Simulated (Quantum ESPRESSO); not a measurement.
# SiC (Moissanite 3C): band edges against volume, part 2 of 3

How do the gap and the masses of SiC (Moissanite 3C) follow its volume? The cell was relaxed beforehand at this level; its volume lies 1.5 % over that of the starting entry.

Quantum ESPRESSO 7.5; DFT PBE, scalar-relativistic, plane waves, PseudoDojo norm-conserving pseudopotentials, table sr-pbe-0.4.1-standard.

So far, gap (eV): step 4 (band edges, V/V0 = 1) 1.38; step 6 (cell volume -2.0 %) 1.36; step 8 (cell volume +2.0 %) 1.39.

### 10. Band edges, V/V0 = 0.96

Contents of bands.in:

```
&CONTROL
  verbosity = 'high'
  calculation = 'bands'
  prefix      = 'x'
  outdir      = './tmp'
  pseudo_dir  = './pseudo'
/
&SYSTEM
  nbnd = 12
  ibrav       = 0
  nat         = 2
  ntyp        = 2
  ecutwfc     = 82.0
  occupations = 'smearing'
  smearing    = 'gaussian'
  degauss     = 0.001
/
&ELECTRONS
  diago_full_acc = .true.
  diago_thr_init = 1.0d-9
  conv_thr         = 1.0d-10
  mixing_beta      = 0.7
  electron_maxstep = 100
/
ATOMIC_SPECIES
 Si     28.0850  Si.upf
 C      12.0110  C.upf
CELL_PARAMETERS angstrom
     0.000000000    2.160111597    2.160111597
     2.160111597    0.000000000    2.160111597
     2.160111597    2.160111597    0.000000000
ATOMIC_POSITIONS crystal
 Si     0.000000000   0.000000000   0.000000000
 C      0.750000000   0.750000000   0.750000000
K_POINTS crystal
 106
   0.000000000  0.500000000  0.500000000 1
   0.000000000  0.513751698  0.513751698 1
   0.013751698  0.500000000  0.513751698 1
   0.013751698  0.513751698  0.500000000 1
   0.009723919  0.509723919  0.519447837 1
  -0.009723919  0.509723919  0.500000000 1
   0.009723919  0.519447837  0.509723919 1
  -0.009723919  0.500000000  0.509723919 1
      [... 98 more points cut here ...]
```

Launch:

```
$ OMP_NUM_THREADS=1 mpirun -n 4 pw.x -nk 4 -in bands.in > bands.out
```

What it wrote:

```text
[banner, memory and clock lines left out]
Program PWSCF v.7.5

     Atomic positions and unit cell read from directory:
     ./tmp/x.save/

     Message from routine setup:
     using ibrav=0 with symmetry is DISCOURAGED, use correct ibrav instead

     G-vector sticks info

     bravais-lattice index     =            0
     lattice parameter (alat)  =       5.7728  a.u.
     unit-cell volume          =     136.0364 (a.u.)^3
     number of atoms/cell      =            2
     number of atomic types    =            2
     number of electrons       =         8.00
[...]
24.9331  30.1059  32.4575  32.4575

          k = 0.7071 0.0194 0.0000 (  1720 PWs)   bands (ev):

    -0.6461   1.9448   6.5682   6.5704  11.1921  14.2776  24.1002  24.1338
    24.9307  30.0690  32.3865  32.5166

          k = 0.7071 0.0000 0.0194 (  1720 PWs)   bands (ev):

    -0.6461   1.9448   6.5682   6.5704  11.1921  14.2776  24.1002  24.1338
    24.9307  30.0690  32.3865  32.5166

     [... levels at further points cut ...]
          k = 0.0084-0.0084-0.0084 (  1687 PWs)   bands (ev):

    -5.7862   9.8109   9.8252   9.8252  16.3666  17.3231  17.3259  17.3259
    24.4898  24.4898  26.6941  27.3231

     XML data file, pseudopotentials, collected wavefunctions
```

Elapsed: 6.8 s, on 4 MPI ranks of Intel Xeon 6975P-C (Granite Rapids), shared host; peak memory 0.16 GiB.

Principal masses from central differences at 0.008 and 0.03 1/Å; none where several bands meet, where no mass tensor could be fitted or where the gap at the point is too small for a parabola; 0.04 and 0.08 1/Å away from Γ, extrapolated to zero step, since the plane-wave count jumps with k. Band extrema:

| band | point | k1 | k2 | k3 | valleys in the zone | degeneracy | E - E_VBM (eV) | direct gap there (eV) | m1 (m_e) | m2 (m_e) | m3 (m_e) | DOS mass of one valley (m_e) | conductivity mass (m_e) | non-parabolicity (1/eV) |
| --- | --- | --- | --- | --- | --- | --- | --- | --- | --- | --- | --- | --- | --- | --- |
| conduction | X | 0 | 0.5 | 0.5 | 3 | 1 | 1.338 | 4.58 | 0.225 | 0.225 | 0.664 | 0.323 | 0.288 | - |
| valence | Γ | 0 | 0 | 0 | 1 | 3 | 0 | 6.531 | - | - | - | - | - | - |

The gap is 1.338 eV, -37 meV against the first member of the series.

### 11. Cell, V/V0 = 1.04

The cell differs from the one that the last finished run ended in (a 3.055 → 3.137 Å, b 3.055 → 3.137 Å, c 3.055 → 3.137 Å).

Contents of scf.in:

```
&CONTROL
  calculation = 'scf'
  prefix      = 'x'
  outdir      = './tmp'
  pseudo_dir  = './pseudo'
  tprnfor     = .true.
  tstress     = .true.
/
&SYSTEM
  ibrav       = 0
  nat         = 2
  ntyp        = 2
  ecutwfc     = 82.0
  occupations = 'smearing'
  smearing    = 'gaussian'
  degauss     = 0.001
/
&ELECTRONS
  conv_thr         = 1.0d-10
  mixing_beta      = 0.7
  electron_maxstep = 100
/
ATOMIC_SPECIES
 Si     28.0850  Si.upf
 C      12.0110  C.upf
CELL_PARAMETERS angstrom
     0.000000000    2.218521067    2.218521067
     2.218521067    0.000000000    2.218521067
     2.218521067    2.218521067    0.000000000
ATOMIC_POSITIONS crystal
 Si     0.000000000   0.000000000   0.000000000
 C      0.750000000   0.750000000   0.750000000
K_POINTS automatic
 8 8 8 0 0 0
```

Launch:

```
$ OMP_NUM_THREADS=1 mpirun -n 4 pw.x -nk 4 -in scf.in > scf.out
```

What it wrote:

```text
[banner, memory and clock lines left out]
Program PWSCF v.7.5

     Message from routine setup:
     using ibrav=0 with symmetry is DISCOURAGED, use correct ibrav instead

     G-vector sticks info

     bravais-lattice index     =            0
     lattice parameter (alat)  =       5.9289  a.u.
     unit-cell volume          =     147.3728 (a.u.)^3
     number of atoms/cell      =            2
     number of atomic types    =            2
[...]
Total force =     0.000000     Total SCF correction =     0.000000

     Computing stress (Cartesian axis) and pressure

          total   stress  (Ry/bohr**3)                   (kbar)     P=      -76.81
  -0.00052213   0.00000000   0.00000000          -76.81        0.00        0.00
   0.00000000  -0.00052213   0.00000000            0.00      -76.81        0.00
   0.00000000   0.00000000  -0.00052213            0.00        0.00      -76.81

     XML data file, charge density, pseudopotentials, collected wavefunctions
[key lines of the parts left out:]
!    total energy              =     -20.53873594 Ry
the Fermi energy is     9.8165 ev
convergence has been achieved in  12 iterations
```

It took 3.6 s on 4 MPI ranks; peak memory 0.16 GiB; 13 s of CPU time.

The pressure is -7.68 GPa.

The run ends at a pressure of -7.68 GPa.

### 12. Band edges, V/V0 = 1.04

Contents of bands.in:

```
&CONTROL
  verbosity = 'high'
  calculation = 'bands'
  prefix      = 'x'
  outdir      = './tmp'
  pseudo_dir  = './pseudo'
/
&SYSTEM
  nbnd = 12
  ibrav       = 0
  nat         = 2
  ntyp        = 2
  ecutwfc     = 82.0
  occupations = 'smearing'
  smearing    = 'gaussian'
  degauss     = 0.001
/
&ELECTRONS
  diago_full_acc = .true.
  diago_thr_init = 1.0d-9
  conv_thr         = 1.0d-10
  mixing_beta      = 0.7
  electron_maxstep = 100
/
ATOMIC_SPECIES
 Si     28.0850  Si.upf
 C      12.0110  C.upf
CELL_PARAMETERS angstrom
     0.000000000    2.218521067    2.218521067
     2.218521067    0.000000000    2.218521067
     2.218521067    2.218521067    0.000000000
ATOMIC_POSITIONS crystal
 Si     0.000000000   0.000000000   0.000000000
 C      0.750000000   0.750000000   0.750000000
K_POINTS crystal
 106
   0.000000000  0.500000000  0.500000000 1
   0.000000000  0.514123544  0.514123544 1
   0.014123544  0.500000000  0.514123544 1
   0.014123544  0.514123544  0.500000000 1
   0.009986854  0.509986854  0.519973707 1
  -0.009986854  0.509986854  0.500000000 1
   0.009986854  0.519973707  0.509986854 1
  -0.009986854  0.500000000  0.509986854 1
      [... 98 more points cut here ...]
```

Launch:

```
$ OMP_NUM_THREADS=1 mpirun -n 4 pw.x -nk 4 -in bands.in > bands.out
```

What it wrote:

```text
[banner, memory and clock lines left out]
Program PWSCF v.7.5

     Atomic positions and unit cell read from directory:
     ./tmp/x.save/

     Message from routine setup:
     using ibrav=0 with symmetry is DISCOURAGED, use correct ibrav instead

     G-vector sticks info

     bravais-lattice index     =            0
     lattice parameter (alat)  =       5.9289  a.u.
     unit-cell volume          =     147.3728 (a.u.)^3
     number of atoms/cell      =            2
     number of atomic types    =            2
     number of electrons       =         8.00
[...]
22.8890  28.2914  30.2951  30.2966

          k = 0.7071 0.0200-0.0000 (  1836 PWs)   bands (ev):

    -1.3916   1.1996   5.7302   5.7319  10.2649  13.0025  22.1815  22.2135
    22.8878  28.2485  30.0935  30.3601

          k = 0.7071 0.0000 0.0200 (  1836 PWs)   bands (ev):

    -1.3916   1.1996   5.7302   5.7319  10.2649  13.0025  22.1815  22.2135
    22.8878  28.2485  30.0935  30.3601

     [... levels at further points cut ...]
          k = 0.0086-0.0086-0.0086 (  1837 PWs)   bands (ev):

    -6.1573   8.8130   8.8283   8.8283  14.4360  15.7796  15.7830  15.7830
    23.0216  23.0216  24.4845  25.6820

     XML data file, pseudopotentials, collected wavefunctions
```

The job ended after 7.4 s (4 MPI ranks; peak memory 0.16 GiB).

Principal masses from central differences at 0.008 and 0.03 1/Å; none where several bands meet, where no mass tensor could be fitted or where the gap at the point is too small for a parabola; 0.04 and 0.08 1/Å away from Γ, extrapolated to zero step, since the plane-wave count jumps with k. Band extrema:

| band | point | k1 | k2 | k3 | valleys in the zone | degeneracy | E - E_VBM (eV) | direct gap there (eV) | m1 (m_e) | m2 (m_e) | m3 (m_e) | DOS mass of one valley (m_e) | conductivity mass (m_e) | non-parabolicity (1/eV) |
| --- | --- | --- | --- | --- | --- | --- | --- | --- | --- | --- | --- | --- | --- | --- |
| conduction | X | 0 | 0.5 | 0.5 | 3 | 1 | 1.408 | 4.493 | 0.231 | 0.231 | 0.691 | 0.333 | 0.297 | - |
| valence | Γ | 0 | 0 | 0 | 1 | 3 | 0 | 5.596 | - | - | - | - | - | - |

The gap is 1.408 eV, +33 meV against the first member of the series.

### 13. Cell, V/V0 = 0.94

The cell differs from the one that the last finished run ended in (a 3.137 → 3.033 Å, b 3.137 → 3.033 Å, c 3.137 → 3.033 Å).

scf.in: that of step 11 with these lines changed.

```diff
@@ -26,5 +26,5 @@
 CELL_PARAMETERS angstrom
-     0.000000000    2.218521067    2.218521067
-     2.218521067    0.000000000    2.218521067
-     2.218521067    2.218521067    0.000000000
+     0.000000000    2.145005427    2.145005427
+     2.145005427    0.000000000    2.145005427
+     2.145005427    2.145005427    0.000000000
 ATOMIC_POSITIONS crystal
```

Launch:

```
$ OMP_NUM_THREADS=1 mpirun -n 4 pw.x -nk 4 -in scf.in > scf.out
```

What it wrote:

```text
[banner, memory and clock lines left out]
Program PWSCF v.7.5

     Message from routine setup:
     using ibrav=0 with symmetry is DISCOURAGED, use correct ibrav instead

     G-vector sticks info

     bravais-lattice index     =            0
     lattice parameter (alat)  =       5.7325  a.u.
     unit-cell volume          =     133.2023 (a.u.)^3
     number of atoms/cell      =            2
     number of atomic types    =            2
[...]
Total force =     0.000000     Total SCF correction =     0.000000

     Computing stress (Cartesian axis) and pressure

          total   stress  (Ry/bohr**3)                   (kbar)     P=      148.01
   0.00100618   0.00000000   0.00000000          148.01        0.00        0.00
   0.00000000   0.00100618  -0.00000000            0.00      148.01       -0.00
   0.00000000  -0.00000000   0.00100618            0.00       -0.00      148.01

     XML data file, charge density, pseudopotentials, collected wavefunctions
[key lines of the parts left out:]
!    total energy              =     -20.53612274 Ry
the Fermi energy is    10.4399 ev
convergence has been achieved in  12 iterations
```

The job ended after 3.5 s (4 MPI ranks; peak memory 0.16 GiB; 13 s of CPU time).

The pressure is 14.80 GPa.

The run ends at a pressure of 14.80 GPa.

### 14. Band edges, V/V0 = 0.94

Contents of bands.in:

```
&CONTROL
  verbosity = 'high'
  calculation = 'bands'
  prefix      = 'x'
  outdir      = './tmp'
  pseudo_dir  = './pseudo'
/
&SYSTEM
  nbnd = 12
  ibrav       = 0
  nat         = 2
  ntyp        = 2
  ecutwfc     = 82.0
  occupations = 'smearing'
  smearing    = 'gaussian'
  degauss     = 0.001
/
&ELECTRONS
  diago_full_acc = .true.
  diago_thr_init = 1.0d-9
  conv_thr         = 1.0d-10
  mixing_beta      = 0.7
  electron_maxstep = 100
/
ATOMIC_SPECIES
 Si     28.0850  Si.upf
 C      12.0110  C.upf
CELL_PARAMETERS angstrom
     0.000000000    2.145005427    2.145005427
     2.145005427    0.000000000    2.145005427
     2.145005427    2.145005427    0.000000000
ATOMIC_POSITIONS crystal
 Si     0.000000000   0.000000000   0.000000000
 C      0.750000000   0.750000000   0.750000000
K_POINTS crystal
 106
   0.000000000  0.500000000  0.500000000 1
   0.000000000  0.513655529  0.513655529 1
   0.013655529  0.500000000  0.513655529 1
   0.013655529  0.513655529  0.500000000 1
   0.009655917  0.509655917  0.519311834 1
  -0.009655917  0.509655917  0.500000000 1
   0.009655917  0.519311834  0.509655917 1
  -0.009655917  0.500000000  0.509655917 1
      [... 98 more points cut here ...]
```

Launch:

```
$ OMP_NUM_THREADS=1 mpirun -n 4 pw.x -nk 4 -in bands.in > bands.out
```

What it wrote:

```text
[banner, memory and clock lines left out]
Program PWSCF v.7.5

     Atomic positions and unit cell read from directory:
     ./tmp/x.save/

     Message from routine setup:
     using ibrav=0 with symmetry is DISCOURAGED, use correct ibrav instead

     G-vector sticks info

     bravais-lattice index     =            0
     lattice parameter (alat)  =       5.7325  a.u.
     unit-cell volume          =     133.2023 (a.u.)^3
     number of atoms/cell      =            2
     number of atomic types    =            2
     number of electrons       =         8.00
[...]
25.4955  30.6003  33.0515  33.0515

          k = 0.7071 0.0193-0.0000 (  1664 PWs)   bands (ev):

    -0.4415   2.1469   6.7985   6.8009  11.4442  14.6259  24.6203  24.6543
    25.4929  30.5649  32.9912  33.1096

          k = 0.7071 0.0000 0.0193 (  1664 PWs)   bands (ev):

    -0.4415   2.1469   6.7985   6.8009  11.4442  14.6259  24.6203  24.6543
    25.4929  30.5649  32.9912  33.1096

     [... levels at further points cut ...]
          k = 0.0084-0.0084-0.0084 (  1687 PWs)   bands (ev):

    -5.6836  10.0829  10.0970  10.0970  16.8868  17.7464  17.7489  17.7489
    24.8901  24.8901  27.2927  27.7742

     XML data file, pseudopotentials, collected wavefunctions
```

Wall time 6.4 s (4 MPI ranks); peak memory 0.16 GiB; 24 s of CPU time.

Principal masses from central differences at 0.008 and 0.03 1/Å; none where several bands meet, where no mass tensor could be fitted or where the gap at the point is too small for a parabola; 0.04 and 0.08 1/Å away from Γ, extrapolated to zero step, since the plane-wave count jumps with k. Band extrema:

| band | point | k1 | k2 | k3 | valleys in the zone | degeneracy | E - E_VBM (eV) | direct gap there (eV) | m1 (m_e) | m2 (m_e) | m3 (m_e) | DOS mass of one valley (m_e) | conductivity mass (m_e) | non-parabolicity (1/eV) |
| --- | --- | --- | --- | --- | --- | --- | --- | --- | --- | --- | --- | --- | --- | --- |
| conduction | X | 0 | 0.5 | 0.5 | 3 | 1 | 1.318 | 4.602 | 0.223 | 0.223 | 0.658 | 0.32 | 0.286 | - |
| valence | Γ | 0 | 0 | 0 | 1 | 3 | 0 | 6.78 | - | - | - | - | - | - |

The gap is 1.318 eV, -57 meV against the first member of the series.

### 15. Cell, V/V0 = 1.06

The cell differs from the one that the last finished run ended in (a 3.033 → 3.157 Å, b 3.033 → 3.157 Å, c 3.033 → 3.157 Å).

scf.in: that of step 13 with these lines changed.

```diff
@@ -26,5 +26,5 @@
 CELL_PARAMETERS angstrom
-     0.000000000    2.145005427    2.145005427
-     2.145005427    0.000000000    2.145005427
-     2.145005427    2.145005427    0.000000000
+     0.000000000    2.232652156    2.232652156
+     2.232652156    0.000000000    2.232652156
+     2.232652156    2.232652156    0.000000000
 ATOMIC_POSITIONS crystal
```

Launch:

```
$ OMP_NUM_THREADS=1 mpirun -n 4 pw.x -nk 4 -in scf.in > scf.out
```

What it wrote:

```text
[banner, memory and clock lines left out]
Program PWSCF v.7.5

     Message from routine setup:
     using ibrav=0 with symmetry is DISCOURAGED, use correct ibrav instead

     G-vector sticks info

     bravais-lattice index     =            0
     lattice parameter (alat)  =       5.9667  a.u.
     unit-cell volume          =     150.2069 (a.u.)^3
     number of atoms/cell      =            2
     number of atomic types    =            2
[...]
Total force =     0.000000     Total SCF correction =     0.000000

     Computing stress (Cartesian axis) and pressure

          total   stress  (Ry/bohr**3)                   (kbar)     P=     -109.94
  -0.00074735  -0.00000000  -0.00000000         -109.94       -0.00       -0.00
  -0.00000000  -0.00074735   0.00000000           -0.00     -109.94        0.00
  -0.00000000   0.00000000  -0.00074735           -0.00        0.00     -109.94

     XML data file, charge density, pseudopotentials, collected wavefunctions
[key lines of the parts left out:]
!    total energy              =     -20.53694374 Ry
the Fermi energy is     9.5302 ev
convergence has been achieved in  12 iterations
```

Elapsed: 3.5 s, on 4 MPI ranks; peak memory 0.16 GiB; 13 s of CPU time.

The pressure is -10.99 GPa.

The run ends at a pressure of -10.99 GPa.

### 16. Band edges, V/V0 = 1.06

Contents of bands.in:

```
&CONTROL
  verbosity = 'high'
  calculation = 'bands'
  prefix      = 'x'
  outdir      = './tmp'
  pseudo_dir  = './pseudo'
/
&SYSTEM
  nbnd = 12
  ibrav       = 0
  nat         = 2
  ntyp        = 2
  ecutwfc     = 82.0
  occupations = 'smearing'
  smearing    = 'gaussian'
  degauss     = 0.001
/
&ELECTRONS
  diago_full_acc = .true.
  diago_thr_init = 1.0d-9
  conv_thr         = 1.0d-10
  mixing_beta      = 0.7
  electron_maxstep = 100
/
ATOMIC_SPECIES
 Si     28.0850  Si.upf
 C      12.0110  C.upf
CELL_PARAMETERS angstrom
     0.000000000    2.232652156    2.232652156
     2.232652156    0.000000000    2.232652156
     2.232652156    2.232652156    0.000000000
ATOMIC_POSITIONS crystal
 Si     0.000000000   0.000000000   0.000000000
 C      0.750000000   0.750000000   0.750000000
K_POINTS crystal
 106
   0.000000000  0.500000000  0.500000000 1
   0.000000000  0.514213505  0.514213505 1
   0.014213505  0.500000000  0.514213505 1
   0.014213505  0.514213505  0.500000000 1
   0.010050466  0.510050466  0.520100932 1
  -0.010050466  0.510050466  0.500000000 1
   0.010050466  0.520100932  0.510050466 1
  -0.010050466  0.500000000  0.510050466 1
      [... 98 more points cut here ...]
```

Launch:

```
$ OMP_NUM_THREADS=1 mpirun -n 4 pw.x -nk 4 -in bands.in > bands.out
```

What it wrote:

```text
[banner, memory and clock lines left out]
Program PWSCF v.7.5

     Atomic positions and unit cell read from directory:
     ./tmp/x.save/

     Message from routine setup:
     using ibrav=0 with symmetry is DISCOURAGED, use correct ibrav instead

     G-vector sticks info

     bravais-lattice index     =            0
     lattice parameter (alat)  =       5.9667  a.u.
     unit-cell volume          =     150.2069 (a.u.)^3
     number of atoms/cell      =            2
     number of atomic types    =            2
     number of electrons       =         8.00
[...]
22.4240  27.8744  29.6599  29.8044

          k = 0.7071 0.0201 0.0000 (  1868 PWs)   bands (ev):

    -1.5618   1.0275   5.5393   5.5409  10.0513  12.7099  21.7384  21.7699
    22.4231  27.8301  29.5210  29.8690

          k = 0.7071 0.0000 0.0201 (  1868 PWs)   bands (ev):

    -1.5618   1.0275   5.5393   5.5409  10.0513  12.7099  21.7384  21.7699
    22.4231  27.8301  29.5210  29.8690

     [... levels at further points cut ...]
          k = 0.0087-0.0087-0.0087 (  1905 PWs)   bands (ev):

    -6.2415   8.5839   8.5994   8.5994  13.9873  15.4272  15.4307  15.4307
    22.6843  22.6843  23.9776  25.3062

     XML data file, pseudopotentials, collected wavefunctions
```

Wall time 7.5 s (4 MPI ranks); peak memory 0.16 GiB.

Principal masses from central differences at 0.008 and 0.03 1/Å; none where several bands meet, where no mass tensor could be fitted or where the gap at the point is too small for a parabola; 0.04 and 0.08 1/Å away from Γ, extrapolated to zero step, since the plane-wave count jumps with k. Band extrema:

| band | point | k1 | k2 | k3 | valleys in the zone | degeneracy | E - E_VBM (eV) | direct gap there (eV) | m1 (m_e) | m2 (m_e) | m3 (m_e) | DOS mass of one valley (m_e) | conductivity mass (m_e) | non-parabolicity (1/eV) |
| --- | --- | --- | --- | --- | --- | --- | --- | --- | --- | --- | --- | --- | --- | --- |
| conduction | X | 0 | 0.5 | 0.5 | 3 | 1 | 1.424 | 4.471 | 0.233 | 0.233 | 0.699 | 0.336 | 0.299 | - |
| valence | Γ | 0 | 0 | 0 | 1 | 3 | 0 | 5.376 | - | - | - | - | - | - |

The gap is 1.424 eV, +49 meV against the first member of the series.

(Continued in part 3 of 3.)

[Launcher and loader lines and one remark on files are left out of these logs.]

[Logs are printed without paths, hosts, clocks, repeated set-up lines and the standing remarks that a program may print on its own settings, such as how far it seeks lower states.]

[Hosts, paths, dates, database ids (printed as entryN), source tags and the programs' standing remarks are cut or masked in the printed files.]
